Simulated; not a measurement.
# The energy per atom of LiHF2 (R-3m)

Wanted: LiHF2 (R-3m) at rest, in the settings of the defect cells.

Method: plane-wave PAW DFT, PBEsol; relaxation of a reference phase for chemical potentials; PAW set soft_1.

## Step 1: The structure

The structure is trigonal, space group R-3m (No. 166). Conventional cell: a = 2.934 Å, b = 2.934 Å, c = 13.100 Å, α = 90.00°, β = 90.00°, γ = 120.00°. Nearest to Li lie 6 F at 1.99 Å. Nearest to H lie 2 F at 1.14 Å. Nearest to F lie 1 H at 1.14 Å and 3 Li at 1.99 Å. Farther neighbours and most contacts between anions are not listed.

## Step 2: Reference phase

Lattice and positions are set free, within the symmetry that the program keeps.

pbesol/input.yaml

```yaml
crystal:
  lattice:
    - [1.4669836, 0.8469634, 4.3666887]
    - [-1.4669836, 0.8469634, 4.3666887]
    - [0.0, -1.6939267, 4.3666887]
  atoms:
    - { symbol: Li, position: [1.0, 0.0, 0.0] }
    - { symbol: H, position: [0.5, 0.5, 0.5] }
    - { symbol: F, position: [0.41330188, 0.41330188, 0.41330188] }
    - { symbol: F, position: [0.58669812, 0.58669812, 0.58669812] }
basis:
  ecutwfc: 420
  xc_grid: 2
hamiltonian:
  xc: pbesol
  pseudopotentials: { kind: paw, paw: { folder: soft_1 }, xc_functional: pbe }
kpoints:
  mp_grid: { grid: [11, 11, 11] }
scf:
  occupations: { method: fermi_dirac, width: 0.01 }
  max_iter: 150
output:
  forces: true
  stress: true
relax:
  f_tol: 0.01
  max_steps: 60
  cell: {}
checkpoint:
  write: "../pbesol.run"
  compress: false
  write_wavefunctions: false
  write_every: 100000
```

On the command line:

```bash
dft run input.yaml --threads 8 --pin off --max-ram 15073MiB --backend cpu --events-out ev --progress --plain --runs-dir out
```

Numbers of over 12 decimals in the logs are rounded to 6 here.

Log:

```text
[... repeated set-up lines and file paths are left out, and long positions are rounded to six places ...]
basis.fft_grid_basis auto: the FFT boxes are laid along the combinations [[1, 0, -1], [0, 1, -1], [0, 0, 1]] of the cell's own vectors, 2.934, 2.934 and 4.684 Å long. The dense box has 20×20×32 points. [...]
Engine: dft, aarch64-unknown-linux-gnu
Pseudopotentials: kind: paw
Pseudopotential: Li, paw, valence charge 3, recommended cutoff 420 eV (normal), soft_1/Li.paw
Pseudopotential: H, paw, valence charge 1, recommended cutoff 420 eV (normal), soft_1/H.paw
Pseudopotential: F, paw, valence charge 7, recommended cutoff 420 eV (normal), soft_1/F.paw
Functional definition: PBEsol
  exchange = pbesol_x
  correlation = pbesol_c
Crystal: 4 atoms, lattice volume = 32.553 Å³
Basis set: ecut = 420 eV, 645 PW (Γ), FFT grids on a1−a3, a2−a3, a3, exchange–correlation on 40×40×64 points (8 copies of the dense FFT grid, shifted against one another)
Bands: 13, of which v1, the nominal top of the filled ones, is band 9 counted from 1 (8 counted from 0)
Symmetry: 12 space group operations
Space group: R-3m (ITA 166), of the structure as read, at distance tolerance 3.2e-5 Å
k-points: 146 of 1331
Non-local potential: Li, projectors of the file, l = 0: 3, l = 1: 2, l = 2: 1
Non-local potential: H, projectors of the file, l = 0: 2, l = 1: 1
Non-local potential: F, projectors of the file, l = 0: 2, l = 1: 2, l = 2: 1
PAW form: soft (Blöchl's): semilocal exchange-correlation on the pseudo side does not see the compensation charge
PAW frozen core: F, regenerated for the run's functional, and the local potential with it (the file was generated under x = pbe(κ = 0.804, μ = 0.219515), c = pbe(β = 0.066725))
PAW one-centre angular grid: Li, 110 points (default); XC on 64 Gauss nodes
PAW one-centre angular grid: H, 110 points (default); XC on 64 Gauss nodes
PAW one-centre angular grid: F, 110 points (default); XC on 64 Gauss nodes
Initial density: superposition of atomic densities (chi_scale 0.1, normalization cell, long waves kept (reshape's long-wave potential 0.06 eV rms))
Initial wavefunctions: pseudopotential atomic-orbital guess
Functional: x = pbesol(κ = 0.804, μ = 0.123457), c = pbesol(β = 0.046)
SCF iter   1: F=—  HF=-1823.719868 eV  |F-HF|=—  |Δ(HF+E_count)|=         —  Δρ=6.37e-2  dr2=1.53e0  ethr=3.10e-3  ⟨swp⟩=5.6  Hψ=9523  notcnv=0
preconditioner: auto → none  [insulator: Δε(μ)=8.607 eV  Ē_g=21.004 eV  σ=0.010 eV  W_gap=1.00  n_scr=2 (ndim 8)  ℏωp=26.0 eV  f_vac=0.000  D(μ)=0.00/eV (n_scr^D=0)  ε∞_Penn≈2.5]
SCF iter   2: F=—  HF=-1823.340645 eV  |F-HF|=—  |Δ(HF+E_count)|=   3.79e-1  Δρ=2.91e-2  dr2=1.41e-1  ethr=3.10e-3  ⟨swp⟩=2.1  Hψ=4390  notcnv=0
SCF iter   3: F=—  HF=-1823.354267 eV  |F-HF|=—  |Δ(HF+E_count)|=   1.36e-2  Δρ=1.26e-2  dr2=3.07e-2  ethr=7.84e-4  ⟨swp⟩=2.4  Hψ=3346  notcnv=0
SCF iter   4: F=—  HF=-1823.356481 eV  |F-HF|=—  |Δ(HF+E_count)|=   2.21e-3  Δρ=3.67e-3  dr2=1.66e-3  ethr=1.71e-4  ⟨swp⟩=2.1  Hψ=3340  notcnv=0
SCF iter   5: F=—  HF=-1823.356983 eV  |F-HF|=—  |Δ(HF+E_count)|=   5.01e-4  Δρ=4.77e-4  dr2=3.38e-5  ethr=9.23e-6  ⟨swp⟩=2.2  Hψ=3363  notcnv=0
SCF iter   6: F=—  HF=-1823.357004 eV  |F-HF|=—  |Δ(HF+E_count)|=   2.16e-5  Δρ=3.46e-5  dr2=1.98e-7  ethr=1.88e-7  ⟨swp⟩=2.0  Hψ=3650  notcnv=0
SCF iter   7: F=-1823.357005 eV  HF=-1823.357005 eV  |F-HF|=1.12e-9  |Δ(HF+E_count)|=   2.89e-7  Δρ=3.72e-6  dr2=2.05e-9  ethr=5.56e-10  ⟨swp⟩=4.0  Hψ=5922  notcnv=0
SCF 1 converged in 7 iterations: F = -1823.357005 eV  dr2 = 2.05e-9
  greatest PAW one-centre occupation: 1.000 electrons in one spin orbital (limit 2), on the Li atom at site 0 (counted from 0), in its partial waves of l = 0
relax step   1: F+E_penalty+E_count = -1823.35700464 eV  Δ(F+E_penalty+E_count) = +0.000e0 eV  max|allowed force component| = 7.972e-2 eV/Å  Δτ_max = 0.0000 Å  P = +2.128 GPa  Ω = 32.553 Å³  (7 SCF iters, dr2 threshold 1.00e-7 eV, accepted)
[... the SCF cycles and remarks between the steps are left out from here to the last step ...]
relax step   2: F+E_penalty+E_count = -1823.36003286 eV  Δ(F+E_penalty+E_count) = -3.028e-3 eV  max|allowed force component| = 5.312e-3 eV/Å  Δτ_max = 0.0033 Å  P = +1.226 GPa  Ω = 32.982 Å³  energy of the carried Pulay correction = -1.318e-3 eV  (4 SCF iters, dr2 threshold 4.00e-7 eV, accepted)
relax step   3: F+E_penalty+E_count = -1823.36046893 eV  Δ(F+E_penalty+E_count) = -4.361e-4 eV  max|allowed force component| = 1.324e-2 eV/Å  Δτ_max = 0.0027 Å  P = -0.002 GPa  Ω = 33.675 Å³  energy of the carried Pulay correction = -3.409e-3 eV  (5 SCF iters, dr2 threshold 4.00e-7 eV, accepted)
relax step   4: F+E_penalty+E_count = -1823.36049014 eV  Δ(F+E_penalty+E_count) = -2.122e-5 eV  max|allowed force component| = 1.035e-3 eV/Å  Δτ_max = 0.0009 Å  P = -0.003 GPa  Ω = 33.672 Å³  energy of the carried Pulay correction = -3.399e-3 eV  (4 SCF iters, dr2 threshold 1.10e-8 eV, accepted)
relax step   5: F+E_penalty+E_count = -1823.36512802 eV  Δ(F+E_penalty+E_count) = -4.638e-3 eV  max|allowed force component| = 1.030e-3 eV/Å  Δτ_max = 0.0000 Å  P = +0.259 GPa  Ω = 33.672 Å³  stress off target by 3.50e-1 GPa  SCF on the basis re-selected at this cell (its energy is not comparable with the rows above)  (6 SCF iters)
relax step   6: F+E_penalty+E_count = -1823.36474391 eV  Δ(F+E_penalty+E_count) = +3.841e-4 eV  max|allowed force component| = 1.619e-3 eV/Å  Δτ_max = 0.0008 Å  P = +0.036 GPa  Ω = 33.863 Å³  energy of the carried Pulay correction = -6.387e-4 eV  (4 SCF iters, dr2 threshold 3.06e-7 eV, accepted)
relax step   7: F+E_penalty+E_count = -1823.36536131 eV  Δ(F+E_penalty+E_count) = -6.174e-4 eV  max|allowed force component| = 1.463e-3 eV/Å  Δτ_max = 0.0000 Å  P = +0.055 GPa  Ω = 33.863 Å³  stress off target by 7.80e-2 GPa  SCF on the basis re-selected at this cell (its energy is not comparable with the rows above)  (5 SCF iters)
relax step   8: F+E_penalty+E_count = -1823.36521122 eV  Δ(F+E_penalty+E_count) = +1.501e-4 eV  max|allowed force component| = 6.696e-5 eV/Å  Δτ_max = 0.0002 Å  P = +0.002 GPa  Ω = 33.912 Å³  energy of the carried Pulay correction = -1.634e-4 eV  (4 SCF iters, dr2 threshold 1.52e-8 eV, accepted)
iter 1 solved again at ethr=4.71e-8 eV; its pass at ethr=3.10e-3 eV (dr2=8.47e-6 eV) is discarded
SCF iter   1: F=—  HF=-1823.365415 eV  |F-HF|=—  |Δ(HF+E_count)|=         —  Δρ=1.98e-5  dr2=2.87e-8  ethr=4.71e-8  ⟨swp⟩=3.1  Hψ=15024  notcnv=0
SCF iter   2: F=—  HF=-1823.365389 eV  |F-HF|=—  |Δ(HF+E_count)|=   2.65e-5  Δρ=7.70e-6  dr2=8.57e-9  ethr=1.60e-10  ⟨swp⟩=2.5  Hψ=3437  notcnv=0
SCF iter   3: F=—  HF=-1823.365389 eV  |F-HF|=—  |Δ(HF+E_count)|=   2.40e-9  Δρ=4.21e-6  dr2=1.03e-9  ethr=4.76e-11  ⟨swp⟩=2.1  Hψ=2693  notcnv=0
SCF iter   4: F=—  HF=-1823.365389 eV  |F-HF|=—  |Δ(HF+E_count)|=   1.55e-9  Δρ=1.66e-6  dr2=1.94e-10  ethr=5.72e-12  ⟨swp⟩=2.7  Hψ=2911  notcnv=0
SCF iter   5: F=-1823.365389 eV  HF=-1823.365389 eV  |F-HF|=1.30e-11  |Δ(HF+E_count)|=  2.62e-10  Δρ=4.14e-7  dr2=2.01e-11  ethr=1.00e-12  ⟨swp⟩=4.0  Hψ=5954  notcnv=0
SCF 9 converged in 5 iterations: F = -1823.365389 eV  dr2 = 2.01e-11
relax step   9: F+E_penalty+E_count = -1823.36538855 eV  Δ(F+E_penalty+E_count) = -1.773e-4 eV  max|allowed force component| = 1.186e-5 eV/Å  Δτ_max = 0.0000 Å  P = +0.006 GPa  Ω = 33.912 Å³  stress off target by 8.58e-3 GPa  SCF on the basis re-selected at this cell (its energy is not comparable with the rows above)  (5 SCF iters)
basis re-selected at this cell: Δ(F+E_penalty+E_count) = -1.773e-4 eV, ΔP = +0.003 GPa vs the last step (what re-selecting the basis moved, of the pressure what is left beyond the Pulay correction that the steps carried, after the strain that the cell walked [...]
SCF converged after 5 iterations
Free energy (F): -1823.365389 eV
Harris-Foulkes:  -1823.365389 eV  (|F-HF|=1.30e-11)
Internal energy: -1823.365389 eV  (E = F + TS)
E sigma→0 (E₀):  -1823.365389 eV
Fermi energy:    2.903172 eV
--- Per-component energies (eV) ---
  E_band       = -200.933371
  E_kinetic    = 425.226847
  E_local      = -1391.255630  (includes V_loc(G=0)·N_el)
  E_nonlocal   = 156.539638
  E_hartree    = 495.316541
  E_xc         = -169.730739
  E_vxc        = -219.198121  (∫ρ·V_xc dr)
  E_paw        = -419.699448  (= ΣΔE_a)
  E_vpaw       = -162.880126  (= ΣTr[D̂ρ^β])
  E_aug_tail   = 0.000981  (compensation charges beyond the density's cutoff)
  E_ewald      = -919.848464
  E_core_change = 0.084885  (= ΣΔE_core)
  E_smearing   = -0.000000  (= −TS)
  E_closure    = 0.000000  (closes the sum)
  Σ components = -1823.365389   (vs F -1823.365389, Δ=0.00e0)
--- Forces (eV/Å), atoms counted from 1 ---
  atom   1  Li     0.00000000     0.00000000    -0.00000000
  atom   2  H      0.00000000     0.00000000     0.00000000
  atom   3  F      0.00000000     0.00000000     0.00001186
  atom   4  F     -0.00000000    -0.00000000    -0.00001186
  max |Σ_I F_I| component: 1.45e-19 eV/Å
--- Stress (GPa, compression-positive) ---
        0.008582       0.000000      -0.000000
        0.000000       0.008582      -0.000000
       -0.000000      -0.000000      -0.000586
  P = ⅓ Tr σ = 0.0055 GPa (0.055 kbar)
--- Relaxed structure (6 steps of the walk, 6 accepted, 3 SCFs on fresh bases) ---
  F+E_penalty+E_count = -1823.36538855 eV   max|allowed force component| = 1.186e-5 eV/Å   (the final SCF, on the basis selected at the relaxed cell)
  cell:  # Å, volume = 33.9123 Å³
    - [1.495115, 0.863205, 4.379427]
    - [-1.495115, 0.863205, 4.379427]
    - [0, -1.726411, 4.379427]
  atoms:
    - { symbol: Li, position: [1.0, -1.1102230246251565e-16, 5.551115123125783e-17] }
    - { symbol: H, position: [0.5, 0.5, 0.5] }
    - { symbol: F, position: [0.413113, 0.413113, 0.413113] }
    - { symbol: F, position: [0.586887, 0.586887, 0.586887] }
```

Run time: 4.7 s. Hardware: 8 threads of Arm Neoverse V1, shared host; peak memory 0.39 GiB.

Step by step:

```
step  energy less that of the first step (eV)  largest force component (eV/Å)  pressure (GPa)  volume (Å³)
   1                                   0.0000                          0.0797            2.13        32.55
   2                                  -0.0030                          0.0053            1.23        32.98
   3                                  -0.0035                          0.0132            0.00        33.67
   4                                  -0.0035                          0.0010            0.00        33.67
   5                                  -0.0081                          0.0010            0.26        33.67
   6                                  -0.0077                          0.0016            0.04        33.86
   7                                  -0.0084                          0.0015            0.05        33.86
   8                                  -0.0082                          0.0001            0.00        33.91
  9*                                  -0.0084                          0.0000            0.01        33.91
```

Relaxation steps marked * repeat the geometry before them on a plane-wave basis chosen anew for their cell, so energy and pressure can jump there. The log counts 3 steps on a newly chosen plane-wave basis, not all of them marked here; energy and pressure can jump at such steps.

The run keeps the 12 symmetry operations that it works with, so distortions that break them were not tested.

```
conventional cell, symmetrised  before   after  change
                         a (Å)   2.934   2.990  +1.9 %
                         b (Å)   2.934   2.990  +1.9 %
                         c (Å)  13.100  13.138  +0.3 %
              volume (Å³/atom)    8.14    8.48  +4.2 %
```

Final coordinates:

```xyz
4
Lattice="1.4951 0.8632 4.3794 -1.4951 0.8632 4.3794 0.0000 -1.7264 4.3794" Properties=species:S:1:pos:R:3 pbc="T T T"
Li    1.4951    0.8632    4.3794
H     0.0000    0.0000    6.5691
F     0.0000    0.0000    5.4276
F     0.0000    0.0000    7.7107
```

This step gave:

```yaml
energy_per_atom_on_the_program_s_zero: -455.8413 eV
```

The relaxation ends with a largest force component of 1.2e-5 eV/Å and a pressure of 0.01 GPa.

## Step 3: Summary of results

```yaml
formation_energy_from_li_bcc_h_h2_molecule_and_f_f2_molecule: -2.364 eV/atom
volume_per_atom_start_and_end: 8.14 and 8.48 Å³
cell_vectors_at_the_end_lengths: 4.707, 4.707, 4.707 Å
```

What this shows: The cell grew by 4.2 % in volume. The energy per atom is on the program's own zero and has a meaning only in differences between runs alike.

[Logs are printed without paths, hosts, clocks, repeated set-up lines and the standing remarks that a program may print on its own settings, such as how far it seeks lower states.]

[Elemental Th, Pa, Ac and Ra were run at their measured lattice, without relaxation.]

[Hosts, paths, dates, database ids (printed as entryN), source tags and the programs' standing remarks are cut or masked in the printed files.]
